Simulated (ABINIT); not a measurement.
# Beyond one shot: PbBrCl (P4/nmm), part 2 of 3

How far does self-consistency move the gap of PbBrCl (P4/nmm)?

ABINIT 10.8.3; LDA and many-body steps on it, plane waves. Known limits of the many-body steps: not at the basis limit; no spin-orbit coupling; coarse k mesh.

So far. Step 4 (G0W0): The gap on the mesh goes from 3.64 eV to 5.42 eV, a correction of +1.78 eV. Step 5 (evGW0, cycle 1): Against G0W0 in ABINIT (2×2×1 mesh, 161 bands, screening to 106.1 eV, Godby-Needs plasmon pole), the gap moves by +0.208 eV. This first cycle still uses the starting levels; it takes the full correction, at all points of the mesh, and its linearised value is 5.255 eV, which differs from the one-shot value, so the two runs differ in points or set-up as well.

## Step 6: evGW0, cycle 2

Level of this step: evGW0 on LDA, plane waves, norm-conserving pseudopotentials (ABINIT).

The corrected levels of the last cycle go back in.

Input file run.abi:

```
acell 3*1.0 Angstrom
rprim 
  4.703055000000 0.000000000000 0.000000000000
  0.000000000000 4.703055000000 0.000000000000
  0.000000000000 0.000000000000 7.902407000000
ntypat 3
znucl 82 35 17
natom 6
typat 1 1 2 2 3 3
xred 
  0.500000000000 0.000000000000 0.766938000000
  0.000000000000 0.500000000000 0.233062000000
  0.000000000000 0.500000000000 0.635174000000
  0.500000000000 0.000000000000 0.364826000000
  0.000000000000 0.000000000000 0.000000000000
  0.500000000000 0.500000000000 0.000000000000
pp_dirpath "pseudos"
pseudos "Pb.upf, Br.upf, Cl.upf"
ecut 34
ngkpt 2 2 1
nshiftk 1
shiftk 0 0 0
kptopt 1
chksymbreak 0
istwfk *1
occopt 1
irdwfk 1
optdriver 4
nband 161
gwcalctyp 10
ecutsigx 34
symsigma 1
nkptgw 3
kptgw 
  0.0000000000 0.0000000000 0.0000000000
  0.5000000000 0.0000000000 0.0000000000
  0.5000000000 0.5000000000 0.0000000000
bdgw 
  33 52
  33 52
  33 52
ecuteps 3.9
irdscr 1
ppmodel 1
irdqps 1
indata_prefix "in"
outdata_prefix "out"
tmpdata_prefix "tmp"
```

Started as:

```bash
> OMP_NUM_THREADS=1 mpirun -n 4 abinit run.abi > log
```

What it wrote:

```text
.Version 10.8.3 of ABINIT. v10.8.2 released Aug 2026.

 Symmetries : space group P4/n m m (#129); Bravais tP (primitive tetrag.)
[... echo of the input left out ...]
== DATASET  1 ==================================================================
-   mpi_nproc: 4, omp_nthreads: 1 (-1 if OMP is not activated)

--- !DatasetInfo
iteration_state: {dtset: 1, }
dimensions: {natom: 6, nkpt: 3, mband: 161, nsppol: 1, nspinor: 1, nspden: 1, mpw: 11227, }
cutoff_energies: {ecut:  34.0, pawecutdg:  -1.0, }
[...]
Convergence of QP corrections
 >>>>> For spin  1 <<<<<
.  kptgw no:  1; Maximum DeltaE = (  -0.000   0.000) for band index: 20
.  kptgw no:  2; Maximum DeltaE = (   0.075  -0.000) for band index: 19
.  kptgw no:  3; Maximum DeltaE = (   0.037   0.000) for band index: 19

== END DATASET(S) ==============================================================
================================================================================

 -outvars: echo values of variables after computation  --------
           etotal      0.0000000000E+00
            nband         161
             nkpt           3
          spgroup         129
 [... the other variables as echoed above ...]

 Calculation completed.
```

The job ended after 81 s (4 MPI ranks of Arm Neoverse V1, shared host; peak memory 1.9 GiB; 5.4 min of CPU time).

This step gave:

```
quasiparticle gap on the points computed              : 5.471 eV
gap of the density functional on the mesh             : 3.637 eV
k of the valence top                                  : 0.5, 0.5, 0
k of the conduction bottom                            : 0.5, 0, 0
least direct quasiparticle gap on the computed points : 5.646 eV
```

Against the cycle before, the gap moves by −0.153 eV.

## Step 7: evGW0, cycle 3

run.abi is that of step 6.

What it wrote:

```text
.Version 10.8.3 of ABINIT. v10.8.2 released Aug 2026.

 Symmetries : space group P4/n m m (#129); Bravais tP (primitive tetrag.)
[... echo of the input left out ...]
== DATASET  1 ==================================================================
-   mpi_nproc: 4, omp_nthreads: 1 (-1 if OMP is not activated)

--- !DatasetInfo
iteration_state: {dtset: 1, }
dimensions: {natom: 6, nkpt: 3, mband: 161, nsppol: 1, nspinor: 1, nspden: 1, mpw: 11227, }
cutoff_energies: {ecut:  34.0, pawecutdg:  -1.0, }
[...]
Convergence of QP corrections
 >>>>> For spin  1 <<<<<
.  kptgw no:  1; Maximum DeltaE = (   0.000   0.000) for band index:  1
.  kptgw no:  2; Maximum DeltaE = (  -0.006  -0.000) for band index: 19
.  kptgw no:  3; Maximum DeltaE = (  -0.003   0.000) for band index: 19

== END DATASET(S) ==============================================================
================================================================================

 -outvars: echo values of variables after computation  --------
           etotal      0.0000000000E+00
            nband         161
             nkpt           3
          spgroup         129
 [... the other variables as echoed above ...]

 Calculation completed.
```

Wall time 82 s (4 MPI ranks); peak memory 1.9 GiB; 5.4 min of CPU time.

Numbers from this step:

```
quasiparticle gap on the points computed              : 5.483 eV
gap of the density functional on the mesh             : 3.637 eV
k of the valence top                                  : 0.5, 0.5, 0
k of the conduction bottom                            : 0.5, 0, 0
least direct quasiparticle gap on the computed points : 5.661 eV
```

Against the cycle before, the gap moves by +0.012 eV.

## Step 8: evGW0, cycle 4

run.abi is that of step 7.

What it wrote:

```text
.Version 10.8.3 of ABINIT. v10.8.2 released Aug 2026.

 Symmetries : space group P4/n m m (#129); Bravais tP (primitive tetrag.)
[... echo of the input left out ...]
== DATASET  1 ==================================================================
-   mpi_nproc: 4, omp_nthreads: 1 (-1 if OMP is not activated)

--- !DatasetInfo
iteration_state: {dtset: 1, }
dimensions: {natom: 6, nkpt: 3, mband: 161, nsppol: 1, nspinor: 1, nspden: 1, mpw: 11227, }
cutoff_energies: {ecut:  34.0, pawecutdg:  -1.0, }
[...]
Convergence of QP corrections
 >>>>> For spin  1 <<<<<
.  kptgw no:  1; Maximum DeltaE = (   0.000   0.000) for band index:  1
.  kptgw no:  2; Maximum DeltaE = (   0.000   0.000) for band index:  1
.  kptgw no:  3; Maximum DeltaE = (   0.000   0.000) for band index:  1

== END DATASET(S) ==============================================================
================================================================================

 -outvars: echo values of variables after computation  --------
           etotal      0.0000000000E+00
            nband         161
             nkpt           3
          spgroup         129
 [... the other variables as echoed above ...]

 Calculation completed.
```

Run time: 82 s. Hardware: 4 MPI ranks; peak memory 1.9 GiB.

This step gave:

| Quantity | Value |
| --- | --- |
| quasiparticle gap on the points computed | 5.482 eV |
| gap of the density functional on the mesh | 3.637 eV |
| k of the valence top | 0.5, 0.5, 0 |
| k of the conduction bottom | 0.5, 0, 0 |
| least direct quasiparticle gap on the computed points | 5.66 eV |

Against the cycle before, the gap moves by −0.001 eV.

## Step 9: Screening, 2×2×1 mesh, 161 bands, screening to 106.1 eV

This step: RPA screening on LDA, plane waves, norm-conserving pseudopotentials.

Edit run.abi of step 8 so:

```diff
@@ -27,20 +27,13 @@
 irdwfk 1
-optdriver 4
+optdriver 3
 nband 161
+ecuteps 3.9
+inclvkb 2
+awtr 1
+symchi 1
 gwcalctyp 10
-ecutsigx 34
-symsigma 1
-nkptgw 3
-kptgw 
-  0.0000000000 0.0000000000 0.0000000000
-  0.5000000000 0.0000000000 0.0000000000
-  0.5000000000 0.5000000000 0.0000000000
-bdgw 
-  33 52
-  33 52
-  33 52
-ecuteps 3.9
-irdscr 1
-ppmodel 1
-irdqps 1
+mbpt_sciss 1.935 eV
+nqptdm 1
+qptdm 
+  0 0 0
 indata_prefix "in"
```

What it wrote:

```text
.Version 10.8.3 of ABINIT. v10.8.2 released Aug 2026.

 Symmetries : space group P4/n m m (#129); Bravais tP (primitive tetrag.)
[... echo of the input left out ...]
== DATASET  1 ==================================================================
-   mpi_nproc: 4, omp_nthreads: 1 (-1 if OMP is not activated)

--- !DatasetInfo
iteration_state: {dtset: 1, }
dimensions: {natom: 6, nkpt: 3, mband: 161, nsppol: 1, nspinor: 1, nspden: 1, mpw: 11227, }
cutoff_energies: {ecut:  34.0, pawecutdg:  -1.0, }
electrons: {nelect:   9.20000000E+01, charge:   0.00000000E+00, occopt:   1.00000000E+00, tsmear:   1.00000000E-02, }

 SCREENING: Calculation of the susceptibility and dielectric matrices

 Based on a program developped by R.W. Godby, V. Olevano, G. Onida, and L. Reining.
 Incorporated in ABINIT by V. Olevano, G.-M. Rignanese, and M. Torrent.
.Using double precision arithmetic ; gwpc =  8

[... cell and pseudopotentials left out ...]
--------------------------------------------------------------------------------

 ==== K-mesh for the wavefunctions ====
 Number of points in the irreducible wedge :     3
[... list of points left out ...]
 Together with 16 symmetry operations and time-reversal symmetry
 yields     4 points in the full Brillouin Zone.

 ==== Q-mesh for the screening function ====
 Number of points in the irreducible wedge :     3
[... list of points left out ...]
 Together with 16 symmetry operations and time-reversal symmetry
 yields     4 points in the full Brillouin Zone.

 setmesh: FFT mesh size selected  =    32x   32x   54
          total number of points  =        55296

 vcoul_init : cutoff-mode = AUXILIARY_FUNCTION
 q-points for optical limit:   1
     1)      0.000010    0.000020    0.000030

 Dielectric matrix will be calculated only for some
 selected q points provided by the user through the input variables
 nqptdm and qptdm

- screening: taking advantage of time-reversal symmetry
- Maximum band index for partially occupied states nbvw = 46
- Remaining bands to be divided among processors   nbcw = 115
- Number of bands treated by each node ~28

 rdqps: reading QP wavefunctions of the previous step
        looking for file in_QPS
 file not found, 1st iteration initialized with KS eigenelements

 screening : performing a first self-consistency
 update of the energies in W by a scissor operator
 applying a scissor operator of [eV] :   1.935

 Number of electrons calculated from density =   92.0000; Expected =   92.0000
 average of density, n =  0.077996
 r_s =    1.4519
 omega_plasma =   26.9396 [eV]

 calculating chi0 at frequencies [eV] :
  1    0.000000E+00    0.000000E+00
  2    0.000000E+00    2.693962E+01

--------------------------------------------------------------------------------
  q-point number  1        q = ( 0.000000, 0.000000, 0.000000) [r.l.u.]
--------------------------------------------------------------------------------
[... chi0 elements left out ...]
 For q-point:  0.000010 0.000020 0.000030
  dielectric constant =   4.6833
  dielectric constant without local fields =   5.3018

  Average fulfillment of the sum rule on Im[epsilon] for q-point    1 :     53.33  [%]
[... wings left out ...]
== END DATASET(S) ==============================================================
================================================================================

 -outvars: echo values of variables after computation  --------
           etotal      0.0000000000E+00
            nband         161
             nkpt           3
          spgroup         129
 [... the other variables as echoed above ...]

 Calculation completed.
```

Run time: 47 s. Hardware: 4 MPI ranks; peak memory 1.5 GiB; 3.1 min of CPU time.

This step gave:

```
ε∞ with local fields, on this mesh, along the program's q direction : 4.683
the same without local fields                                       : 5.302
plasma frequency                                                    : 26.94 eV
plane waves in the screening matrix                                 : 417
```

This screening uses the functional's bands under a rigid shift, the mean opening of the cycle before.

## Step 10: Screening, 2×2×1 mesh, 161 bands, screening to 106.1 eV

This step: RPA screening on LDA from quasiparticle energies, plane waves, norm-conserving pseudopotentials.

Edit run.abi of step 9 so:

```diff
@@ -33,7 +33,8 @@
 symchi 1
+irdqps 1
 gwcalctyp 10
-mbpt_sciss 1.935 eV
-nqptdm 1
+nqptdm 2
 qptdm 
-  0 0 0
+  0.5000000000 0.0000000000 0.0000000000
+  0.5000000000 0.5000000000 0.0000000000
 indata_prefix "in"
```

Input file mrgscr.stdin:

```
2
merged
q0_SCR
out_SCR
1
```

Started as:

```bash
> OMP_NUM_THREADS=1 mpirun -n 4 abinit run.abi > log; mrgscr < mrgscr.stdin
```

What it wrote:

```text
.Version 10.8.3 of ABINIT. v10.8.2 released Aug 2026.

 Symmetries : space group P4/n m m (#129); Bravais tP (primitive tetrag.)
[... echo of the input left out ...]
== DATASET  1 ==================================================================
-   mpi_nproc: 4, omp_nthreads: 1 (-1 if OMP is not activated)

--- !DatasetInfo
iteration_state: {dtset: 1, }
dimensions: {natom: 6, nkpt: 3, mband: 161, nsppol: 1, nspinor: 1, nspden: 1, mpw: 11227, }
cutoff_energies: {ecut:  34.0, pawecutdg:  -1.0, }
[...]
q-point number  2        q = ( 0.500000, 0.500000, 0.000000) [r.l.u.]
--------------------------------------------------------------------------------
[... chi0 elements left out ...]
  Average fulfillment of the sum rule on Im[epsilon] for q-point    3 :     52.37  [%]

== END DATASET(S) ==============================================================
================================================================================

 -outvars: echo values of variables after computation  --------
           etotal      0.0000000000E+00
            nband         161
             nkpt           3
          spgroup         129
 [... the other variables as echoed above ...]

 Calculation completed.
```

Run time: 16 s. Hardware: 4 MPI ranks; peak memory 1.2 GiB; 62 s of CPU time.

Numbers from this step:

| Property | Result |
| --- | --- |
| plasma frequency | 26.94 eV |
| plane waves in the screening matrix | 417 |

This screening reads the quasiparticle levels of the cycle before.

## Step 11: evGW, cycle 1

This step: evGW on LDA, plane waves, norm-conserving pseudopotentials.

Edit run.abi of step 10 so:

```diff
@@ -27,14 +27,20 @@
 irdwfk 1
-optdriver 3
+optdriver 4
 nband 161
-ecuteps 3.9
-inclvkb 2
-awtr 1
-symchi 1
-irdqps 1
 gwcalctyp 10
-nqptdm 2
-qptdm 
+ecutsigx 34
+symsigma 1
+nkptgw 3
+kptgw 
+  0.0000000000 0.0000000000 0.0000000000
   0.5000000000 0.0000000000 0.0000000000
   0.5000000000 0.5000000000 0.0000000000
+bdgw 
+  33 52
+  33 52
+  33 52
+ecuteps 3.9
+irdscr 1
+ppmodel 1
+irdqps 1
 indata_prefix "in"
```

Started as:

```bash
> OMP_NUM_THREADS=1 mpirun -n 4 abinit run.abi > log
```

What it wrote:

```text
.Version 10.8.3 of ABINIT. v10.8.2 released Aug 2026.

 Symmetries : space group P4/n m m (#129); Bravais tP (primitive tetrag.)
[... echo of the input left out ...]
== DATASET  1 ==================================================================
-   mpi_nproc: 4, omp_nthreads: 1 (-1 if OMP is not activated)

--- !DatasetInfo
iteration_state: {dtset: 1, }
dimensions: {natom: 6, nkpt: 3, mband: 161, nsppol: 1, nspinor: 1, nspden: 1, mpw: 11227, }
cutoff_energies: {ecut:  34.0, pawecutdg:  -1.0, }
[...]
Convergence of QP corrections
 >>>>> For spin  1 <<<<<
.  kptgw no:  1; Maximum DeltaE = (   0.000   0.000) for band index:  1
.  kptgw no:  2; Maximum DeltaE = (   0.000   0.000) for band index:  1
.  kptgw no:  3; Maximum DeltaE = (   0.145   0.000) for band index:  7

== END DATASET(S) ==============================================================
================================================================================

 -outvars: echo values of variables after computation  --------
           etotal      0.0000000000E+00
            nband         161
             nkpt           3
          spgroup         129
 [... the other variables as echoed above ...]

 Calculation completed.
```

It took 81 s on 4 MPI ranks; peak memory 1.9 GiB; 5.4 min of CPU time.

This step gave:

```yaml
quasiparticle_gap_on_the_points_computed: 5.892 eV
gap_of_the_density_functional_on_the_mesh: 3.637 eV
k_of_the_valence_top: 0.5, 0.5, 0
k_of_the_conduction_bottom: 0.5, 0, 0
least_direct_quasiparticle_gap_on_the_computed_points: 6.068 eV
```

Against G0W0 in ABINIT (2×2×1 mesh, 161 bands, screening to 106.1 eV, Godby-Needs plasmon pole), the gap moves by +0.476 eV.

## Step 12: Screening, 2×2×1 mesh, 161 bands, screening to 106.1 eV

This step: RPA screening on LDA, plane waves, norm-conserving pseudopotentials.

Edit run.abi of step 11 so:

```diff
@@ -27,20 +27,13 @@
 irdwfk 1
-optdriver 4
+optdriver 3
 nband 161
+ecuteps 3.9
+inclvkb 2
+awtr 1
+symchi 1
 gwcalctyp 10
-ecutsigx 34
-symsigma 1
-nkptgw 3
-kptgw 
-  0.0000000000 0.0000000000 0.0000000000
-  0.5000000000 0.0000000000 0.0000000000
-  0.5000000000 0.5000000000 0.0000000000
-bdgw 
-  33 52
-  33 52
-  33 52
-ecuteps 3.9
-irdscr 1
-ppmodel 1
-irdqps 1
+mbpt_sciss 2.346 eV
+nqptdm 1
+qptdm 
+  0 0 0
 indata_prefix "in"
```

What it wrote:

```text
.Version 10.8.3 of ABINIT. v10.8.2 released Aug 2026.

 Symmetries : space group P4/n m m (#129); Bravais tP (primitive tetrag.)
[... echo of the input left out ...]
== DATASET  1 ==================================================================
-   mpi_nproc: 4, omp_nthreads: 1 (-1 if OMP is not activated)

--- !DatasetInfo
iteration_state: {dtset: 1, }
dimensions: {natom: 6, nkpt: 3, mband: 161, nsppol: 1, nspinor: 1, nspden: 1, mpw: 11227, }
cutoff_energies: {ecut:  34.0, pawecutdg:  -1.0, }
[...]
[... chi0 elements left out ...]
 For q-point:  0.000010 0.000020 0.000030
  dielectric constant =   4.5039
  dielectric constant without local fields =   5.0836

  Average fulfillment of the sum rule on Im[epsilon] for q-point    1 :     54.25  [%]
[... wings left out ...]
== END DATASET(S) ==============================================================
================================================================================

 -outvars: echo values of variables after computation  --------
           etotal      0.0000000000E+00
            nband         161
             nkpt           3
          spgroup         129
 [... the other variables as echoed above ...]

 Calculation completed.
```

Run time: 47 s. Hardware: 4 MPI ranks; peak memory 1.5 GiB.

This step gave:

| Item | Value |
| --- | --- |
| ε∞ with local fields, on this mesh, along the program's q direction | 4.504 |
| the same without local fields | 5.084 |
| plasma frequency | 26.94 eV |
| plane waves in the screening matrix | 417 |

This screening uses the functional's bands under a rigid shift, the mean opening of the cycle before.

## Step 13: Screening, 2×2×1 mesh, 161 bands, screening to 106.1 eV

This step: RPA screening on LDA from quasiparticle energies, plane waves, norm-conserving pseudopotentials.

Edit run.abi of step 12 so:

```diff
@@ -33,7 +33,8 @@
 symchi 1
+irdqps 1
 gwcalctyp 10
-mbpt_sciss 2.346 eV
-nqptdm 1
+nqptdm 2
 qptdm 
-  0 0 0
+  0.5000000000 0.0000000000 0.0000000000
+  0.5000000000 0.5000000000 0.0000000000
 indata_prefix "in"
```

mrgscr.stdin is that of step 10.

Started as:

```bash
> OMP_NUM_THREADS=1 mpirun -n 4 abinit run.abi > log; mrgscr < mrgscr.stdin
```

What it wrote:

```text
.Version 10.8.3 of ABINIT. v10.8.2 released Aug 2026.

 Symmetries : space group P4/n m m (#129); Bravais tP (primitive tetrag.)
[... echo of the input left out ...]
== DATASET  1 ==================================================================
-   mpi_nproc: 4, omp_nthreads: 1 (-1 if OMP is not activated)

--- !DatasetInfo
iteration_state: {dtset: 1, }
dimensions: {natom: 6, nkpt: 3, mband: 161, nsppol: 1, nspinor: 1, nspden: 1, mpw: 11227, }
cutoff_energies: {ecut:  34.0, pawecutdg:  -1.0, }
[...]
q-point number  2        q = ( 0.500000, 0.500000, 0.000000) [r.l.u.]
--------------------------------------------------------------------------------
[... chi0 elements left out ...]
  Average fulfillment of the sum rule on Im[epsilon] for q-point    3 :     52.87  [%]

== END DATASET(S) ==============================================================
================================================================================

 -outvars: echo values of variables after computation  --------
           etotal      0.0000000000E+00
            nband         161
             nkpt           3
          spgroup         129
 [... the other variables as echoed above ...]

 Calculation completed.
```

Wall time 16 s (4 MPI ranks); peak memory 1.2 GiB.

Numbers from this step:

| Item | Value |
| --- | --- |
| plasma frequency | 26.94 eV |
| plane waves in the screening matrix | 417 |

This screening reads the quasiparticle levels of the cycle before.

(Part 2 of 3 ends here.)

[Paths, hosts, dates, memory and timing lines, banners, echoed tables and standing remarks are left out of the program output.]

[Logs are printed without paths, hosts, clocks, repeated set-up lines and the standing remarks that a program may print on its own settings, such as how far it seeks lower states.]

[Runs of the session that timed out or met a known fault of the program may be left out.]

[Hosts, paths, dates, database ids (printed as entryN), source tags and the programs' standing remarks are cut or masked in the printed files.]

[G0W0 gaps are taken among the corrected bands and points alone; a level outside them can change the order at an edge.]

[Where the unnamed code stands beside ABINIT at settings called matched, ABINIT's density can come from a denser mesh and the files from another edition; pairs whose starting gaps differed by over 0.03 eV were left out, so agreement reads better than it is.]
